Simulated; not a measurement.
# V_Ba (0) in a 96-atom cell of BaH2 (Pnma)

How does the lattice of BaH2 (Pnma) respond to V_Ba at charge 0, and which states lie at the filling edge? The model is a cell of 96 host atoms with 1 Ba taken out.

Method: plane-wave PAW DFT, PBEsol, r2SCAN and HSE06 form with 0.35 exact exchange; relaxation and single points of a defect supercell.

This is a report of a sequence of runs, with most program output left out.

In doubt: the hybrid run may have settled on a false gap or state (step 5), so the values of those runs are not to be relied on; a hybrid run on one k-point (steps 5, 6), which bears on gaps, levels and energies.

## 1. Set-up

The cell holds 95 atoms: 31 Ba and 64 H. Its edges and angles: a = 13.286 Å, b = 10.572 Å, c = 15.416 Å, α = 90.0°, β = 90.0°, γ = 51.1°. It derives from BaH2 (space group Pnma). Nearest the centre at fractional (0.318, 0.625, 0.556): H47 at 2.55 Å, H17 at 2.57 Å, H18 at 2.57 Å, H90 at 2.59 Å, H13 at 2.78 Å, H38 at 2.87 Å, H39 at 2.87 Å, H35 at 2.94 Å.

The host's dielectric constants go in as inputs: (4.57, 4.49, 4.71) for the electrons alone, (10.33, 10.22, 11.39) with the ions, computed on the host (DFPT, PBEsol).

The cell's shortest repeat is 10.6 Å.

The run is spin-polarised, with the moment locked to 2 μB.

## 2. Geometry, PBEsol

Random displacements of about 0.05 Å break the site symmetry at the start, so that the relaxation can reach a distorted minimum if there is one. Forces are taken at the zone centre alone. The moment is locked at 2 μB to get this spin state; other moments, where tried, are runs of their own.

A first try with fixed occupations did not converge (80 cycles in all, 3.4 s). This run has a Fermi–Dirac width of 0.01 eV.

q0_M2.relax_smeared/input.yaml reads:

```yaml
crystal:
  lattice:
    - [6.64284504, 0.0, 0.0]
    - [6.64284504, 8.22469564, 0.0]
    - [0.0, 0.0, 7.70803701]
  atoms:
    - { symbol: Ba, position: [0.135597, 0.625, 0.388608] }
    - { symbol: Ba, position: [0.635597, 0.125, 0.388608] }
    - { symbol: Ba, position: [0.364403, 0.875, 0.611392] }
    - { symbol: Ba, position: [0.864403, 0.375, 0.611392] }
    - { symbol: Ba, position: [0.135597, 0.125, 0.111392] }
    - { symbol: Ba, position: [0.635597, 0.625, 0.111392] }
    - { symbol: Ba, position: [0.364403, 0.375, 0.888608] }
    - { symbol: Ba, position: [0.864403, 0.875, 0.888608] }
    - { symbol: H, position: [0.401984, 0.125, 0.687528] }
    - { symbol: H, position: [0.901984, 0.625, 0.687528] }
    - { symbol: H, position: [0.098016, 0.375, 0.312472] }
    - { symbol: H, position: [0.598016, 0.875, 0.312472] }
    - { symbol: H, position: [0.401984, 0.625, 0.812472] }
    - { symbol: H, position: [0.901984, 0.125, 0.812472] }
    - { symbol: H, position: [0.098016, 0.875, 0.187528] }
    - { symbol: H, position: [0.598016, 0.375, 0.187528] }
    - { symbol: H, position: [0.476518, 0.875, 0.92821] }
    - { symbol: H, position: [0.976518, 0.375, 0.92821] }
    - { symbol: H, position: [0.023482, 0.625, 0.07179] }
    - { symbol: H, position: [0.523482, 0.125, 0.07179] }
    - { symbol: H, position: [0.476518, 0.375, 0.57179] }
    - { symbol: H, position: [0.976518, 0.875, 0.57179] }
    - { symbol: H, position: [0.023482, 0.125, 0.42821] }
    - { symbol: H, position: [0.523482, 0.625, 0.42821] }
  supercell: [2, 1, 2]
  defects: [{ vacancy: 29 }]
basis:
  ecutwfc: 420
  xc_grid: 2
hamiltonian:
  xc: pbesol
kpoints:
  mp_grid: { grid: [1, 1, 1] }
magnetization:
  spin_polarized: true
  initial_magnetization: 2
  spin_locking: { lock_magnetization: hard }
scf:
  occupations: { method: fermi_dirac, width: 0.01 }
  max_iter: 80
output:
  forces: true
  charged_corrections:
    epsilon: [4.57, 4.49, 4.71]
    static_epsilon: [10.33, 10.22, 11.39]
    defect_position: [0.31776, 0.625, 0.556443]
relax:
  f_tol: 0.02
  max_steps: 60
  random_displacement: { amplitude: 0.05, seed: 388 }
checkpoint:
  write: "../q0_M2.relax_smeared.run"
  compress: false
  write_wavefunctions: true
  write_every: 100000
```

Started as:

```sh
> dft run input.yaml --threads 32 --pin off --max-ram 131891MiB --backend cuda --events-out ev --progress --plain --runs-dir out
```

The job ended after 10 s (1 × NVIDIA GB200 with 32 threads of Arm Neoverse V2, shared host; peak memory 1.7 GiB).

The steps of the relaxation:

```csv
step,energy less that of the first step (eV),largest force component (eV/Å)
1,0.0000,0.6265
2,-0.7004,0.3413
3,-1.0956,0.2597
4,-1.2723,0.2283
5,-1.3625,0.2187
6,-1.4317,0.2218
7,-1.4873,0.2001
8,-1.5289,0.1092
9,-1.5435,0.0882
10,-1.5627,0.0316
11,-1.5691,0.0372
12,-1.5727,0.0332
13,-1.5756,0.0130
14,-1.5756,0.0130
15,-1.5762,0.0113
```

The atoms that moved most (Å, from the sites as typed, ahead of the random displacement):

```csv
atom,dx,dy,dz,length
H90,1.432,-0.001,-0.060,1.434
H13,-0.363,0.000,-0.651,0.746
H47,0.390,0.000,-0.040,0.392
Ba72,-0.338,0.000,-0.068,0.345
H38,-0.177,0.237,0.113,0.317
H39,-0.177,-0.238,0.112,0.317
H35,0.083,0.240,0.132,0.286
H82,0.082,-0.240,0.131,0.286
```

The largest force component ends at 0.0113 eV/Å, within the tolerance of 0.02 eV/Å. The energy fell by 1.58 eV, counted from the randomly displaced start.

Neighbours of the ideal centre at the end:

```csv
atom,distance (Å)
H47,2.427
H17,2.608
H18,2.610
H38,3.178
H39,3.179
H35,3.213
H82,3.214
H13,3.522
```

## 3. Levels and charges at this geometry

Defect states can disperse in a cell of this size, so the energy is taken again at a 2×2×2 shifted mesh, on the relaxed structure. This run also reports how far each state near the gap is spread, and the spin density at the nuclei.

The sampling is now a 2×2×2 shifted mesh.

q0_M2.semi/input.yaml reads:

```yaml
crystal:
  checkpoint: "../q0_M2.relax_smeared.run"
  host: checkpoint
basis:
  ecutwfc: 420
  xc_grid: 2
hamiltonian:
  xc: pbesol
kpoints:
  mp_grid: { grid: [2, 2, 2], shift: [0.5, 0.5, 0.5] }
magnetization:
  spin_polarized: true
  initial_magnetization: 2
  spin_locking: { lock_magnetization: hard }
scf:
  occupations: { method: fermi_dirac, width: 0.01 }
  max_iter: 80
output:
  forces: true
  charged_corrections:
    epsilon: [4.57, 4.49, 4.71]
    static_epsilon: [10.33, 10.22, 11.39]
    defect_position: [0.31776, 0.625, 0.556443]
  eigenvalues: true
  eigenstates: { localisation: true }
  efg: {}
checkpoint:
  read: "../q0_M2.relax_smeared.run"
  write: "../q0_M2.semi.run"
  compress: false
  write_wavefunctions: false
  write_every: 100000
```

Wall time 6.8 s (1 × NVIDIA GB200 with 32 threads); peak memory 2.9 GiB; 1.7 min of CPU time.

Under PBEsol at a 2×2×2 shifted mesh the largest force component on this structure is 0.10 eV/Å.

From eigenstates.tsv, first k-point; energies on the run's zero. The participation number counts the atoms that a state is spread over, of 95; bands count from 0.

```csv
spin,band,energy (eV),occupation,participation,largest share on,share
down,180,4.486,1.00,24.3,H17,0.12
down,181,4.505,1.00,30.9,H18,0.10
down,182,4.563,1.00,40.3,H47,0.08
down,183,4.614,1.00,25.0,H18,0.15
down,184,4.676,1.00,24.5,H17,0.14
down,185,4.796,1.00,30.9,H13,0.12
down,186,4.985,0.00,37.0,H47,0.11
down,187,5.416,0.00,9.2,H90,0.24
down,188,7.597,0.00,87.3,Ba48,0.02
down,189,7.816,0.00,78.7,H15,0.02
down,190,7.884,0.00,78.3,H63,0.02
up,182,4.500,1.00,42.9,H13,0.05
up,183,4.560,1.00,20.1,H18,0.19
up,184,4.630,1.00,27.8,H17,0.12
up,185,4.701,1.00,41.5,H13,0.07
up,186,4.834,1.00,35.7,H47,0.08
up,187,5.031,1.00,38.1,H90,0.08
up,188,7.581,0.00,88.3,Ba48,0.02
up,189,7.802,0.00,80.1,Ba52,0.02
up,190,7.868,0.00,80.2,H63,0.02
up,191,7.939,0.00,78.0,Ba54,0.03
up,192,7.980,0.00,78.0,H62,0.03
```

Under PBEsol at the first k-point of a 2×2×2 shifted mesh, the highest filled state is spin up, spread over 38 of 95 atoms, and the lowest empty one, 0.05 eV below it, is spin down, spread over 37 of 95 atoms.

The largest moments in the atoms' spheres: H90 0.23, H87 0.11, H86 0.11, H60 0.09, H47 0.08, H13 0.05 μB.

Isotropic hyperfine couplings from the contact spin densities (Fermi contact term with core polarisation, no dipolar part), the largest:

```csv
atom,isotope,distance from the centre (Å),contact spin density (e/Å³),A (MHz)
H90,1H,4.03,0.705,233.3
H87,1H,4.98,0.326,107.9
H86,1H,4.98,0.318,105.5
H60,1H,5.48,0.264,87.3
H47,1H,2.43,0.194,64.3
H13,1H,3.52,0.121,40.2
H33,1H,4.90,0.0787,26.1
H35,1H,3.21,0.0739,24.5
H82,1H,3.21,0.0677,22.4
H95,1H,6.11,0.0641,21.2
```

## 4. Single point, r2SCAN

r2SCAN on the same structure is run to see how far the result rests on the functional, though not on the errors that semilocal functionals share; the sampling changes too, to the zone centre alone, so differences hold both changes.

The sampling is now the zone centre alone.

q0_M2.scan/input.yaml reads:

```yaml
crystal:
  checkpoint: "../q0_M2.relax_smeared.run"
  host: checkpoint
basis:
  ecutwfc: 500
  xc_grid: 2
hamiltonian:
  xc: r2scan
kpoints:
  mp_grid: { grid: [1, 1, 1] }
magnetization:
  spin_polarized: true
  initial_magnetization: 2
  spin_locking: { lock_magnetization: hard }
scf:
  occupations: { method: fermi_dirac, width: 0.01 }
  max_iter: 80
output:
  forces: true
  charged_corrections:
    epsilon: [4.57, 4.49, 4.71]
    static_epsilon: [10.33, 10.22, 11.39]
    defect_position: [0.31776, 0.625, 0.556443]
  eigenvalues: true
checkpoint:
  write: "../q0_M2.scan.run"
  compress: false
  write_wavefunctions: false
  write_every: 100000
```

Wall time 2.7 s (1 × NVIDIA GB200 with 32 threads); peak memory 1.8 GiB.

Under r2SCAN at the zone centre alone the largest force component on this structure is 0.10 eV/Å.

The largest moments in the atoms' spheres: H90 0.28, H87 0.13, H86 0.13, H47 0.11, H60 0.10, H13 0.05 μB.

## 5. Relaxing the atoms, HSE06 form with 0.35 exact exchange

A change of functional changes the forces, most of all where a carrier localises, so the structure is relaxed again under HSE06 form with 0.35 exact exchange.

q0_M2.hrelax/input.yaml reads:

```yaml
crystal:
  checkpoint: "../q0_M2.relax_smeared.run"
  host: checkpoint
basis:
  ecutwfc: 420
  xc_grid: 2
hamiltonian:
  xc: { preset: hse06, exx: 0.35 }
kpoints:
  mp_grid: { grid: [1, 1, 1] }
magnetization:
  spin_polarized: true
  initial_magnetization: 2
  spin_locking: { lock_magnetization: hard }
scf:
  occupations: { method: fermi_dirac, width: 0.01 }
  max_iter: 80
output:
  forces: true
  charged_corrections:
    epsilon: [4.57, 4.49, 4.71]
    static_epsilon: [10.33, 10.22, 11.39]
    defect_position: [0.31776, 0.625, 0.556443]
relax:
  f_tol: 0.03
  max_steps: 40
  escape_saddle: false
checkpoint:
  read: "../q0_M2.relax_smeared.run"
  write: "../q0_M2.hrelax.run"
  compress: false
  write_wavefunctions: true
  write_every: 100000
```

Elapsed: 1.8 min, on 1 × NVIDIA GB200 with 32 threads; peak memory 2.2 GiB; 6.7 min of CPU time.

Step by step (22 of 23):

```csv
step,energy less that of the first step (eV),largest force component (eV/Å)
1,0.0000,0.1570
2,0.1601,0.7132
3,-0.0501,0.0991
4,-0.0925,0.1366
5,-0.1405,0.1865
6,-0.1921,0.1831
7,-0.2418,0.1367
8,-0.2957,0.2580
9,-0.4241,0.5522
10,-0.6530,0.7863
11,-0.8909,0.2961
13,-0.9954,0.1600
14,-1.0800,0.4574
15,-1.2966,0.6656
16,-1.6137,0.8373
17,-1.9156,0.5252
18,-1.9668,0.3314
19,-1.9621,0.8749
20,-1.9869,0.1287
21,-1.9923,0.0656
22,-1.9946,0.0323
23,-1.9951,0.0208
```

Relaxation steps 2, 19 were tried and not accepted.

The atoms that moved most (Å):

```csv
atom,dx,dy,dz,length
H82,-0.826,1.191,-0.077,1.451
H47,0.566,-0.472,-0.547,0.918
H90,0.164,-0.013,-0.616,0.638
H60,-0.343,-0.015,0.525,0.627
H33,0.034,-0.018,-0.253,0.256
Ba72,0.227,0.072,-0.001,0.238
H87,0.020,-0.178,-0.045,0.185
Ba76,-0.108,-0.124,-0.015,0.165
```

The largest force component ends at 0.0208 eV/Å, within the tolerance of 0.03 eV/Å. The energy fell by 2.00 eV.

The atoms nearest to the centre after the run:

```csv
atom,distance (Å)
H47,1.924
H82,2.059
H17,2.567
H18,2.578
H38,3.105
H39,3.129
H35,3.193
H13,3.429
```

Among the atoms that came to bonding distance: H82–H47 0.82 Å (from 3.03).

## 6. Single point on the relaxed structure

This run also reports how far each state near the gap is spread, and the spin density at the nuclei.

q0_M2.hyb/input.yaml reads:

```yaml
crystal:
  checkpoint: "../q0_M2.hrelax.run"
  host: checkpoint
basis:
  ecutwfc: 420
  xc_grid: 2
hamiltonian:
  xc: { preset: hse06, exx: 0.35 }
kpoints:
  mp_grid: { grid: [1, 1, 1] }
magnetization:
  spin_polarized: true
  initial_magnetization: 2
  spin_locking: { lock_magnetization: hard }
scf:
  occupations: { method: fermi_dirac, width: 0.01 }
  max_iter: 80
output:
  forces: true
  charged_corrections:
    epsilon: [4.57, 4.49, 4.71]
    static_epsilon: [10.33, 10.22, 11.39]
    defect_position: [0.31776, 0.625, 0.556443]
  eigenvalues: true
  eigenstates: { localisation: true }
  efg: {}
checkpoint:
  read: "../q0_M2.hrelax.run"
  write: "../q0_M2.hyb.run"
  compress: false
  write_wavefunctions: true
  write_every: 100000
```

It took 16 s on 1 × NVIDIA GB200 with 32 threads; peak memory 2.6 GiB; 2.8 min of CPU time.

Under HSE06 form with 0.35 exact exchange at the zone centre alone, the highest filled state is spin up, spread over 8 of 95 atoms, and the lowest empty one, 1.25 eV above it, is spin down, spread over 10 of 95 atoms.

The largest moments in the atoms' spheres: Ba28 0.03, H90 0.02, Ba72 0.02, Ba54 0.02, H60 0.02, Ba8 0.01 μB.

Isotropic hyperfine couplings from the contact spin densities (Fermi contact term with core polarisation, no dipolar part), the largest:

```csv
atom,isotope,distance from the centre (Å),contact spin density (e/Å³),A (MHz)
H90,1H,4.29,0.270,89.4
Ba72,137Ba,3.82,2.18,80.9
Ba73,137Ba,5.70,1.72,63.9
H60,1H,4.97,0.174,57.6
H47,1H,1.92,0.157,52.0
```

## 7. Results

```yaml
charge: 0
total_moment: 2.00 μB, locked in the input
energy_over_the_lowest_state_of_this_charge_uncorrected: 1.45 eV
energy_gained_in_the_first_finished_relaxation_of_this_state_as_set_up: 1.58 eV, from the randomly displaced start
largest_displacement_from_the_ideal_sites_hse06_form_with_0p35_exact_exchange: 1.73 Å, counted against the far atoms
atoms_nearest_to_the_centre_hse06_form_with_0p35_exact_exchange: H 1.92, H 2.06, H 2.57, H 2.58, H 3.11, H 3.13 Å
highest_filled_state_at_the_first_k_point_pbesol_2x2x2_shifted_mesh: spin up, spread over 38 of 95 atoms
lowest_empty_state_at_the_first_k_point_pbesol_2x2x2_shifted_mesh: 0.05 eV below it, spin down, spread over 37 of 95 atoms
largest_moment_in_an_atom_s_sphere_pbesol_2x2x2_shifted_mesh: 0.23 μB on H90, 4.0 Å from the centre
largest_contact_hyperfine_coupling_pbesol_2x2x2_shifted_mesh: 233 MHz (1H, H90)
largest_moment_in_an_atom_s_sphere_r2scan_zone_centre_alone: 0.28 μB on H90, 4.0 Å from the centre
highest_filled_state_at_the_first_k_point_hse06_form_with_0p35_exact_exchange_zone_centre_alone: spin up, spread over 8 of 95 atoms
lowest_empty_state_at_the_first_k_point_hse06_form_with_0p35_exact_exchange_zone_centre_alone: 1.25 eV above it, spin down, spread over 10 of 95 atoms
largest_moment_in_an_atom_s_sphere_hse06_form_with_0p35_exact_exchange_zone_centre_alone: 0.03 μB on Ba28, 4.5 Å from the centre; 1 other comes within a tenth of that
largest_contact_hyperfine_coupling_hse06_form_with_0p35_exact_exchange_zone_centre_alone: 89 MHz (1H, H90)
```

At charge 0 the cell relaxes by 1.58 eV from its start (a figure that depends in part on that start) in its first finished relaxation; after the last one (HSE06 form with 0.35 exact exchange) atoms stand up to 1.73 Å from the ideal sites; at the first k-point (PBEsol, 2×2×2 shifted mesh) the highest filled state is spread over 38 of 95 atoms and the lowest empty one lies 0.05 eV below it. Another run of this charge, with another spin or start, lies 1.45 eV lower under HSE06 form with 0.35 exact exchange at the zone centre alone, so this is not the ground state. The energy fell by 1.576 eV from the randomly displaced start; against the sites as typed, H90 ends farthest off, by 1.43 Å. Under HSE06 form with 0.35 exact exchange, from the first step to the last the energy fell by 1.995 eV, and the largest move was 1.45 Å (H82). Fixed occupations did not converge here, and a width of 0.01 eV did. What this leaves open (HSE06 form with 0.35 exact exchange results): sampling at the zone centre alone can move energies of charged and open-shell states by tenths of an eV or more in cells of this size; spin–orbit coupling, which can matter with heavy atoms, is left out.

[Logs are printed without paths, hosts, clocks, repeated set-up lines and the standing remarks that a program may print on its own settings, such as how far it seeks lower states.]

[Hosts, paths, dates, database ids (printed as entryN), source tags and the programs' standing remarks are cut or masked in the printed files.]

[A defect's name tells the site on which it was built; relaxed atoms can leave that site.]

[For some hosts the program warned that the k-mesh of the response run may be too coarse for force constants and the static dielectric constant; such warnings are not shown here.]
